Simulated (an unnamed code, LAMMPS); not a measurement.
## Glassy 71SiO2-12Al2O3-17CaO (mol %) (74 atoms): a short ab initio trajectory

Aim: follow glassy 71SiO2-12Al2O3-17CaO (mol %) (74 atoms) for a short time with forces from DFT, then look at structure and electrons in the last frame.

Method: Kohn-Sham DFT, PBE, PAW (set soft_2), plane waves, in the unnamed code.

### Step 1. The structure

The cell holds 74 atoms: 17 Si, 6 Al, 4 Ca and 47 O. Its edges and angles: a = 9.817 Å, b = 9.817 Å, c = 9.817 Å, α = 90.0°, β = 90.0°, γ = 90.0°. 74 atoms (17 Si, 6 Al, 4 Ca, 47 O) placed at random at 2.49 g/cm³, melted at 4000 K for 10 ps at fixed volume with the Morse and Coulomb pair potential with partial charges (Pedone, Malavasi, Menziani, Cormack and Segre, J. Phys. Chem. B 110, 11780 (2006)). Quenched from 4000 K to 300 K at 500 K/ps and fixed volume, held 10 ps at zero pressure.

Limits known from the start: The quench rate of 500 K/ps is orders of magnitude faster than experiment, which tends to freeze in extra defects. The starting topology of bonds comes from the classical model. Only the Γ point is sampled, in a cell whose shortest periodic width is 10 Å.

### Step 2. The classical run that made the cell

A classical potential supplies the starting structure, since it reaches far longer times than DFT.

This step: classical MD, Morse and Coulomb pair potential with partial charges (Pedone, Malavasi, Menziani, Cormack and Segre, J. Phys. Chem. B 110, 11780 (2006)) (LAMMPS 22 Jul 2025 - Update 4).

Input file in.lmp:

```
# melt-quench of Si17Al6Ca4O47
units metal
atom_style charge
boundary p p p
region box block 0 10.1131 0 10.1131 0 10.1131
create_box 4 box
mass 1 28.0850   # Si
mass 2 26.9815   # Al
mass 3 40.0780   # Ca
mass 4 15.9990   # O
create_atoms 1 random 17 564434 NULL overlap 1.5 maxtry 2000
create_atoms 2 random 6 564441 NULL overlap 1.5 maxtry 2000
create_atoms 3 random 4 564448 NULL overlap 1.5 maxtry 2000
create_atoms 4 random 47 564455 NULL overlap 1.5 maxtry 2000
pair_style hybrid/overlay pedone 5.5 coul/long 8.0
pair_coeff * * coul/long
pair_coeff 1 4 pedone 0.340554 2.006700 2.100000 1   # Si-O
pair_coeff 2 4 pedone 0.361581 1.900442 2.164818 0.9   # Al-O
pair_coeff 3 4 pedone 0.030211 2.241334 2.923245 5   # Ca-O
pair_coeff 4 4 pedone 0.042395 1.379316 3.618701 22   # O-O
set type 1 charge 2.4
set type 2 charge 1.8
set type 3 charge 1.2
set type 4 charge -1.2
kspace_style pppm 1.0e-4
neigh_modify delay 0 every 1 check yes
thermo_style custom step time temp pe press density
thermo_modify norm yes
timestep 0.002
thermo 100
min_style cg
minimize 1e-4 1e-4 200 2000
reset_timestep 0
velocity all create 4000 564435 mom yes dist gaussian
# [... 11 lines left out ...]
fix md all nvt temp 4000 300 0.2
run 3700 post no
unfix md
thermo 1666
fix md all npt temp 300 300 0.2 iso 0 0 2
run 5000 post no
unfix md
write_dump all custom glass.dump id type xs ys zs modify sort id
```

On the command line:

```console
$ lmp -in in.lmp -log none -nocite
```

Numbers of over 12 decimals in the logs are rounded to 6 here.

The program printed:

```text
LAMMPS (22 Jul 2025 - Update 4)
Created orthogonal box = (0 0 0) to (10.1131 10.1131 10.1131)
Created 17 atoms
Created 6 atoms
Created 4 atoms
Created 47 atoms
PPPM initialization ...
  G vector (1/distance) = 0.38921784
  grid = 12 12 12
  estimated relative force accuracy = 4.2427039e-05
   Step          Time           Temp          PotEng         Press         Density
         0   0              0             -4.9438054      498115.3       2.491011
        65   0.13           0             -15.535139     -32834.957      2.491011
Minimization stats:
  Stopping criterion = energy tolerance
[... 17 lines left out ...]
[... 1 line left out ...]
   Step          Time           Temp          PotEng         Press         Density
[... 12 lines left out ...]
   Step          Time           Temp          PotEng         Press         Density
[... 1 line left out ...]
      9996   19.992         303.39972     -15.770944     -6475.038       2.6825482
     11662   23.324         337.85875     -15.774021      6009.3274      2.7438445
     13328   26.656         305.85317     -15.777777      11022.851      2.7684377
     14700   29.4           304.11037     -15.773627     -12369.728      2.7233001
```

### Step 3. Dynamics started at 300 K

A Nosé–Hoover thermostat steers the temperature while disturbing the dynamics little. The time step is 1.0 fs.

Input file input.yaml:

```yaml
crystal:
  lattice:
    - [9.81697, 0.0, 0.0]
    - [0.0, 9.81697, 0.0]
    - [0.0, 0.0, 9.81697]
  atoms:
    - { symbol: Si, position: [0.8336, 0.29343, 0.63079] }
    - { symbol: Si, position: [0.83925, 0.50571, 0.24854] }
    - { symbol: Si, position: [0.76854, 0.57311, 0.551] }
    - { symbol: Si, position: [0.70629, 0.80692, 0.90362] }
    - { symbol: Si, position: [0.96909, 0.18342, 0.91058] }
    - { symbol: Si, position: [0.81894, 0.19906, 0.21005] }
    - { symbol: Si, position: [0.87501, 0.97082, 0.43592] }
    - { symbol: Si, position: [0.3451, 0.87165, 0.74362] }
    - { symbol: Si, position: [0.32806, 0.6848, 0.38817] }
    - { symbol: Si, position: [0.64073, 0.85265, 0.62182] }
    - { symbol: Si, position: [0.03923, 0.75436, 0.27014] }
    - { symbol: Si, position: [0.00588, 0.86077, 0.98251] }
    - { symbol: Si, position: [0.39097, 0.97982, 0.35121] }
    - { symbol: Si, position: [0.21562, 0.38689, 0.8763] }
    - { symbol: Si, position: [0.15807, 0.01922, 0.54788] }
    - { symbol: Si, position: [0.73703, 0.50253, 0.94791] }
    - { symbol: Si, position: [0.51699, 0.25438, 0.8745] }
    - { symbol: Al, position: [0.42787, 0.94306, 0.0311] }
    - { symbol: Al, position: [0.15507, 0.33765, 0.56974] }
    - { symbol: Al, position: [0.49168, 0.18154, 0.16175] }
    - { symbol: Al, position: [0.38558, 0.40122, 0.34905] }
    - { symbol: Al, position: [0.26248, 0.69895, 0.96916] }
    - { symbol: Al, position: [0.55755, 0.20711, 0.5346] }
    - { symbol: Ca, position: [0.14367, 0.38515, 0.17555] }
    - { symbol: Ca, position: [0.4706, 0.50461, 0.67813] }
    - { symbol: Ca, position: [0.56858, 0.6946, 0.18671] }
    - { symbol: Ca, position: [0.11966, 0.65286, 0.68819] }
    - { symbol: O, position: [0.64365, 0.68747, 0.58329] }
    - { symbol: O, position: [0.67756, 0.64307, 0.88042] }
    - { symbol: O, position: [0.8776, 0.35107, 0.25633] }
    - { symbol: O, position: [0.94305, 0.83453, 0.36517] }
    - { symbol: O, position: [0.48545, 0.88914, 0.65172] }
    - { symbol: O, position: [0.72213, 0.87711, 0.76459] }
    - { symbol: O, position: [0.17707, 0.70412, 0.33767] }
    - { symbol: O, position: [0.53448, 0.20596, 0.72202] }
    - { symbol: O, position: [0.21356, 0.37322, 0.41088] }
    - { symbol: O, position: [0.97191, 0.33839, 0.56912] }
    - { symbol: O, position: [0.48326, 0.08387, 0.43076] }
    - { symbol: O, position: [0.00441, 0.01879, 0.92334] }
    - { symbol: O, position: [0.98882, 0.01065, 0.53988] }
    - { symbol: O, position: [0.97162, 0.59825, 0.22896] }
    - { symbol: O, position: [0.90227, 0.64449, 0.59924] }
    - { symbol: O, position: [0.42614, 0.81785, 0.36442] }
    - { symbol: O, position: [0.65226, 0.21033, 0.2135] }
    - { symbol: O, position: [0.63043, 0.38067, 0.91662] }
    - { symbol: O, position: [0.76591, 0.55428, 0.38474] }
    - { symbol: O, position: [0.10731, 0.75893, 0.90574] }
    - { symbol: O, position: [0.73625, 0.4439, 0.64157] }
    - { symbol: O, position: [0.38357, 0.3054, 0.203] }
    - { symbol: O, position: [0.19799, 0.1669, 0.6033] }
    - { symbol: O, position: [0.37633, 0.33819, 0.87741] }
    - { symbol: O, position: [0.22294, 0.51723, 0.9743] }
    - { symbol: O, position: [0.19523, 0.42295, 0.72428] }
    - { symbol: O, position: [0.48229, 0.363, 0.48063] }
    - { symbol: O, position: [0.10891, 0.27656, 0.93145] }
    - { symbol: O, position: [0.4025, 0.56644, 0.30079] }
    - { symbol: O, position: [0.87987, 0.21921, 0.77504] }
    - { symbol: O, position: [0.05467, 0.84095, 0.13448] }
    - { symbol: O, position: [0.88965, 0.47442, 0.91817] }
    - { symbol: O, position: [0.7274, 0.92012, 0.50587] }
    - { symbol: O, position: [0.881, 0.19808, 0.05614] }
    - { symbol: O, position: [0.3555, 0.71847, 0.80053] }
    - { symbol: O, position: [0.50476, 0.14482, 0.9915] }
    - { symbol: O, position: [0.40853, 0.02373, 0.19819] }
    - { symbol: O, position: [0.21363, 0.89776, 0.64904] }
    - { symbol: O, position: [0.3416, 0.95822, 0.88156] }
    - { symbol: O, position: [0.86559, 0.08113, 0.30831] }
    - { symbol: O, position: [0.23723, 0.99739, 0.40531] }
    - { symbol: O, position: [0.73305, 0.52613, 0.11773] }
    - { symbol: O, position: [0.35896, 0.77732, 0.08599] }
    - { symbol: O, position: [0.31336, 0.63135, 0.53615] }
    - { symbol: O, position: [0.85068, 0.80509, 0.97883] }
    - { symbol: O, position: [0.59369, 0.86072, 0.01178] }
    - { symbol: O, position: [0.72802, 0.2043, 0.53179] }
kpoints:
  mp_grid: { grid: [1, 1, 1] }
hamiltonian:
  xc: pbe
scf:
  occupations: { method: fermi_dirac, width: 0.025 }
output:
  forces: true
md:
  timestep: 1.0
  n_steps: 200
  ensemble: nvt_nose_hoover
  temperature: 300
  initial_velocities: maxwell_boltzmann
  seed: 9389
```

On the command line:

```console
$ dft run input.yaml --threads 4 --pin off --max-ram 8192MiB --backend cpu --events-out ev --progress --plain --runs-dir out
```

The program printed:

```text
Warning: md: disabling space-group detection — thermal motion breaks the input geometry's symmetry, so no spatial operation reduces the k-mesh or symmetrises the density; time reversal is kept, so that k and −k are solved as one point where they differ and the mesh holds both, and exact exchange and, on two spinor components, a DFT+U term hold to it where the run has them: [...]
Engine: dft, x86_64-unknown-linux-gnu
Pseudopotentials: kind: paw
Pseudopotential: Si, paw, valence charge 4, recommended cutoff 420 eV (normal), Si.paw
Pseudopotential: Al, paw, valence charge 3, recommended cutoff 420 eV (normal), Al.paw
Pseudopotential: Ca, paw, valence charge 10, recommended cutoff 420 eV (normal), Ca.paw
Pseudopotential: O, paw, valence charge 6, recommended cutoff 420 eV (normal), O.paw
Functional definition: PBE
  parameter kappa = 0.804
  parameter beta = 0.066725
  exchange = pbe_x(kappa = kappa, mu = beta*pi^2/3)
  correlation = pbe_c(beta = beta)
Crystal: 74 atoms, lattice volume = 946.090 Å³
Basis set: ecut = 420 eV, 18613 PW (Γ), exchange–correlation on 144×144×144 points (8 copies of the dense FFT grid, shifted against one another)
Bands: 278, of which v1, the nominal top of the filled ones, is band 204 counted from 1 (203 counted from 0)
Symmetry: 1 space group operations
k-points: 1
Non-local potential: Si, projectors of the file, l = 0: 2, l = 1: 2, l = 2: 2
Non-local potential: Al, projectors of the file, l = 0: 2, l = 1: 2, l = 2: 1
Non-local potential: Ca, projectors of the file, l = 0: 3, l = 1: 2, l = 2: 2
Non-local potential: O, projectors of the file, l = 0: 2, l = 1: 2, l = 2: 1
PAW form: soft (Blöchl's): semilocal exchange-correlation on the pseudo side does not see the compensation charge
PAW one-centre angular grid: Si, 110 points (default); XC on 64 Gauss nodes
PAW one-centre angular grid: Al, 110 points (default); XC on 64 Gauss nodes
PAW one-centre angular grid: Ca, 110 points (default); XC on 64 Gauss nodes
PAW one-centre angular grid: O, 110 points (default); XC on 64 Gauss nodes
Initial density: superposition of atomic densities (neutral atoms: chi_scale 0, normalization atom), corrected by the library's trained network
Initial wavefunctions: pseudopotential atomic-orbital guess
Functional: x = pbe(κ = 0.804, μ = 0.219515), c = pbe(β = 0.066725)
SCF iter   1: F=—  HF=-48055.578828 eV  |F-HF|=—  |Δ(HF+E_count)|=         —  Δρ=2.15e-3  dr2=5.12e-2  ethr=1.77e-3  ⟨swp⟩=7.0  Hψ=1349  notcnv=0  defer=57
preconditioner: auto → Resta (q_TF=auto, 2.371 Å⁻¹)  ε∞=3.3  [insulator: Δε(μ)=2.992 eV  Ē_g=15.958 eV  σ=0.025 eV  W_gap=1.00  n_scr=202 (ndim 8)  ℏωp=24.1 eV  f_vac=0.105  D(μ)=0.00/eV (n_scr^D=0)  ε∞_Penn≈3.3]
SCF iter   2: F=—  HF=-48055.592541 eV  |F-HF|=—  |Δ(HF+E_count)|=   1.37e-2  Δρ=1.23e-3  dr2=1.45e-2  ethr=1.25e-5  ⟨swp⟩=2.0  Hψ=527  notcnv=0  defer=66
SCF iter   3: F=—  HF=-48055.594256 eV  |F-HF|=—  |Δ(HF+E_count)|=   1.72e-3  Δρ=5.17e-4  dr2=4.34e-3  ethr=3.56e-6  ⟨swp⟩=2.0  Hψ=363  notcnv=0  defer=66
SCF iter   4: F=—  HF=-48055.594356 eV  |F-HF|=—  |Δ(HF+E_count)|=   1.00e-4  Δρ=1.78e-4  dr2=3.39e-4  ethr=1.06e-6  ⟨swp⟩=2.0  Hψ=362  notcnv=0  defer=66
SCF iter   5: F=—  HF=-48055.594413 eV  |F-HF|=—  |Δ(HF+E_count)|=   5.61e-5  Δρ=1.08e-4  dr2=1.02e-4  ethr=8.30e-8  ⟨swp⟩=2.0  Hψ=384  notcnv=0  defer=66
SCF iter   6: F=—  HF=-48055.594408 eV  |F-HF|=—  |Δ(HF+E_count)|=   4.42e-6  Δρ=4.62e-5  dr2=1.84e-5  ethr=2.50e-8  ⟨swp⟩=3.0  Hψ=386  notcnv=0  defer=66
SCF iter   7: F=—  HF=-48055.595192 eV  |F-HF|=—  |Δ(HF+E_count)|=   7.84e-4  Δρ=1.14e-5  dr2=1.23e-6  ethr=4.51e-9  ⟨swp⟩=3.0  Hψ=439  notcnv=0  defer=66
SCF iter   8: F=—  HF=-48055.595193 eV  |F-HF|=—  |Δ(HF+E_count)|=   1.12e-6  Δρ=8.07e-6  dr2=5.05e-7  ethr=3.01e-10  ⟨swp⟩=2.0  Hψ=375  notcnv=0  defer=66
SCF iter   9: F=-48055.595193 eV  HF=-48055.595193 eV  |F-HF|=1.55e-8  |Δ(HF+E_count)|=   2.64e-8  Δρ=1.53e-6  dr2=2.23e-8  ethr=1.81e-11  ⟨swp⟩=3.0  Hψ=854  notcnv=0
SCF 1 converged in 9 iterations: F = -48055.595193 eV  dr2 = 2.23e-8
  greatest PAW one-centre occupation: 0.995 electrons in one spin orbital (limit 2), on the Ca atom at site 26 (counted from 0), in its partial waves of l = 0
md step     0: t =     0.00 fs  T =   300.0 K  F+E_penalty+E_count = -48055.59519321 eV  E_kin = 2.830794 eV  conserved = -48052.76439923 eV  (9 SCF iters)
[... from here on, the SCF cycles and remarks between the steps are left out ...]
md step     1: t =     1.00 fs  T =   303.6 K  F+E_penalty+E_count = -48055.62943226 eV  E_kin = 2.864481 eV  conserved = -48052.76495041 eV  (8 SCF iters)
md step     2: t =     2.00 fs  T =   314.2 K  F+E_penalty+E_count = -48055.73005150 eV  E_kin = 2.964344 eV  conserved = -48052.76569723 eV  (8 SCF iters)
md step     3: t =     3.00 fs  T =   330.5 K  F+E_penalty+E_count = -48055.88484346 eV  E_kin = 3.118269 eV  conserved = -48052.76652367 eV  (8 SCF iters)
md step     4: t =     4.00 fs  T =   351.1 K  F+E_penalty+E_count = -48056.08012349 eV  E_kin = 3.312620 eV  conserved = -48052.76734337 eV  (8 SCF iters)
md step     5: t =     5.00 fs  T =   374.5 K  F+E_penalty+E_count = -48056.30216341 eV  E_kin = 3.533662 eV  conserved = -48052.76810652 eV  (4 SCF iters)
md step     6: t =     6.00 fs  T =   399.4 K  F+E_penalty+E_count = -48056.53801117 eV  E_kin = 3.768381 eV  conserved = -48052.76880322 eV  (4 SCF iters)
md step     7: t =     7.00 fs  T =   424.4 K  F+E_penalty+E_count = -48056.77571108 eV  E_kin = 4.004714 eV  conserved = -48052.76945141 eV  (3 SCF iters)
md step     8: t =     8.00 fs  T =   448.4 K  F+E_penalty+E_count = -48057.00409883 eV  E_kin = 4.231377 eV  conserved = -48052.77007288 eV  (4 SCF iters)
md step     9: t =     9.00 fs  T =   470.3 K  F+E_penalty+E_count = -48057.21254311 eV  E_kin = 4.437640 eV  conserved = -48052.77066284 eV  (4 SCF iters)
md step    10: t =    10.00 fs  T =   488.9 K  F+E_penalty+E_count = -48057.39107857 eV  E_kin = 4.613493 eV  conserved = -48052.77117009 eV  (8 SCF iters)
md step    11: t =    11.00 fs  T =   503.4 K  F+E_penalty+E_count = -48057.53121512 eV  E_kin = 4.750460 eV  conserved = -48052.77149957 eV  (4 SCF iters)
md step    12: t =    12.00 fs  T =   513.2 K  F+E_penalty+E_count = -48057.62732071 eV  E_kin = 4.842950 eV  conserved = -48052.77155433 eV  (4 SCF iters)
md step    13: t =    13.00 fs  T =   518.2 K  F+E_penalty+E_count = -48057.67802367 eV  E_kin = 4.889613 eV  conserved = -48052.77128731 eV  (4 SCF iters)
md step    14: t =    14.00 fs  T =   518.6 K  F+E_penalty+E_count = -48057.68684050 eV  E_kin = 4.893929 eV  conserved = -48052.77074511 eV  (4 SCF iters)
md step    15: t =    15.00 fs  T =   515.4 K  F+E_penalty+E_count = -48057.66140224 eV  E_kin = 4.863416 eV  conserved = -48052.77007350 eV  (3 SCF iters)
md step    16: t =    16.00 fs  T =   509.5 K  F+E_penalty+E_count = -48057.61123509 eV  E_kin = 4.807458 eV  conserved = -48052.76946961 eV  (3 SCF iters)
md step    17: t =    17.00 fs  T =   501.7 K  F+E_penalty+E_count = -48057.54482342 eV  E_kin = 4.734430 eV  conserved = -48052.76910210 eV  (3 SCF iters)
md step    18: t =    18.00 fs  T =   492.7 K  F+E_penalty+E_count = -48057.46719285 eV  E_kin = 4.649371 eV  conserved = -48052.76902337 eV  (4 SCF iters)
md step    19: t =    19.00 fs  T =   482.5 K  F+E_penalty+E_count = -48057.37910693 eV  E_kin = 4.553195 eV  conserved = -48052.76915188 eV  (3 SCF iters)
md step    20: t =    20.00 fs  T =   470.9 K  F+E_penalty+E_count = -48057.27820566 eV  E_kin = 4.443779 eV  conserved = -48052.76932618 eV  (8 SCF iters)
md step    21: t =    21.00 fs  T =   457.7 K  F+E_penalty+E_count = -48057.16151044 eV  E_kin = 4.318414 eV  conserved = -48052.76936564 eV  (4 SCF iters)
md step    22: t =    22.00 fs  T =   442.6 K  F+E_penalty+E_count = -48057.02817762 eV  E_kin = 4.176487 eV  conserved = -48052.76913976 eV  (4 SCF iters)
md step    23: t =    23.00 fs  T =   426.2 K  F+E_penalty+E_count = -48056.88145549 eV  E_kin = 4.021387 eV  conserved = -48052.76860977 eV  (4 SCF iters)
[...]
md step   193: t =   193.00 fs  T =   324.2 K  F+E_penalty+E_count = -48057.97037847 eV  E_kin = 3.058968 eV  conserved = -48052.77282506 eV  (3 SCF iters)
md step   194: t =   194.00 fs  T =   322.3 K  F+E_penalty+E_count = -48057.96078776 eV  E_kin = 3.040839 eV  conserved = -48052.77283453 eV  (4 SCF iters)
md step   195: t =   195.00 fs  T =   320.0 K  F+E_penalty+E_count = -48057.94808890 eV  E_kin = 3.019733 eV  conserved = -48052.77279373 eV  (4 SCF iters)
md step   196: t =   196.00 fs  T =   317.6 K  F+E_penalty+E_count = -48057.93357773 eV  E_kin = 2.996974 eV  conserved = -48052.77268347 eV  (3 SCF iters)
md step   197: t =   197.00 fs  T =   315.3 K  F+E_penalty+E_count = -48057.91956127 eV  E_kin = 2.974881 eV  conserved = -48052.77249759 eV  (4 SCF iters)
md step   198: t =   198.00 fs  T =   313.4 K  F+E_penalty+E_count = -48057.90941403 eV  E_kin = 2.956810 eV  conserved = -48052.77225181 eV  (3 SCF iters)
md step   199: t =   199.00 fs  T =   312.3 K  F+E_penalty+E_count = -48057.90735179 eV  E_kin = 2.946927 eV  conserved = -48052.77197992 eV  (3 SCF iters)
md step   200: t =   200.00 fs  T =   312.6 K  F+E_penalty+E_count = -48057.91789195 eV  E_kin = 2.949677 eV  conserved = -48052.77172937 eV  (8 SCF iters)
SCF converged after 8 iterations
Free energy (F): -48057.917892 eV
Harris-Foulkes:  -48057.917892 eV  (|F-HF|=3.75e-9)
Internal energy: -48057.917892 eV  (E = F + TS)
E sigma→0 (E₀):  -48057.917892 eV
Fermi energy:    6.522810 eV
--- Per-component energies (eV) ---
  E_band       = -1814.980940
  E_kinetic    = 10413.886404
  E_local      = -25698.547035  (includes V_loc(G=0)·N_el)
  E_nonlocal   = 2979.749174
  E_hartree    = 9339.164989
  E_xc         = -5239.031041
  E_vxc        = -6139.026833  (∫ρ·V_xc dr)
  E_paw        = -22426.694189  (= ΣΔE_a)
  E_vpaw       = -2049.492960  (= ΣTr[D̂ρ^β])
  E_aug_tail   = 0.119495  (compensation charges beyond the density's cutoff)
  E_ewald      = -17426.565687
  E_smearing   = -0.000000  (= −TS)
  E_closure    = 0.000000  (closes the sum)
  Σ components = -48057.917892   (vs F -48057.917892, Δ=0.00e0)
--- Forces (eV/Å), atoms counted from 1 ---
  atom   1  Si     0.48192553    -0.17947404     0.41456562
  atom   2  Si     1.02546503     0.90111925    -0.24910300
  atom   3  Si     0.25708021     0.10978958    -1.93583737
  atom   4  Si    -1.13297342    -2.87332548    -1.88733926
  atom   5  Si    -1.54358429     1.10285134     2.12900271
  atom   6  Si     0.81537475     0.62843319    -0.26338720
  atom   7  Si    -0.84480693     0.51629327     0.60634651
  atom   8  Si     0.57258808     1.26777056    -1.65282060
  atom   9  Si     0.41037030    -2.49634532    -0.11703102
  atom  10  Si    -1.05729618    -0.29406448     1.37660597
  atom  11  Si    -3.23086559    -1.71640425    -2.49257643
  atom  12  Si     0.03521725    -0.84905362     1.69302419
  atom  13  Si    -3.21520103    -0.85849151     0.77368595
  atom  14  Si     1.12005384    -2.20888305    -1.36509691
[...]
atom  73  O     -1.03303370     0.89436179     1.52115935
  atom  74  O      0.23936109     0.12837687    -0.45319659
  max |Σ_I F_I| component: 1.18e-4 eV/Å
--- MD trajectory: 200 steps, t = 0.0 → 200.0 fs ---
  final state: T = 312.6 K   F+E_penalty+E_count = -48057.91789195 eV   E_kin = 2.949677 eV
  conserved energy: peak-to-peak 9.460e-3 eV (1.278e-4 eV/atom) over 200.0 fs
```

Elapsed: 9.4 min, on 4 threads of Intel Xeon Platinum 8259CL at 2.50GHz (Skylake/Cascade Lake), shared host; peak memory 1.3 GiB; 35 min of CPU time.

The program notes that it switched symmetry off.

Rows from the run:

```csv
time (fs),T (K),potential (meV/atom),conserved (meV/atom)
0.0,300,0.0,0.00
13.0,518,-28.1,-0.09
27.0,368,-10.4,-0.01
40.0,428,-20.0,-0.05
53.0,469,-27.9,-0.07
67.0,402,-22.7,-0.06
80.0,409,-26.2,-0.06
93.0,450,-34.0,-0.11
107.0,379,-27.0,-0.08
120.0,422,-34.4,-0.10
133.0,421,-36.4,-0.11
147.0,352,-29.9,-0.09
160.0,309,-26.2,-0.10
173.0,351,-33.0,-0.12
187.0,329,-32.0,-0.10
200.0,313,-31.4,-0.10
```

Mean square displacement from the first frame to the last: Si 0.049 Å², Al 0.078 Å², Ca 0.10 Å², O 0.10 Å².

[end of part 1 of 3]

[Logs are printed without paths, hosts, clocks, repeated set-up lines and the standing remarks that a program may print on its own settings, such as how far it seeks lower states.]

[Hosts, paths, dates, database ids (printed as entryN), source tags and the programs' standing remarks are cut or masked in the printed files.]
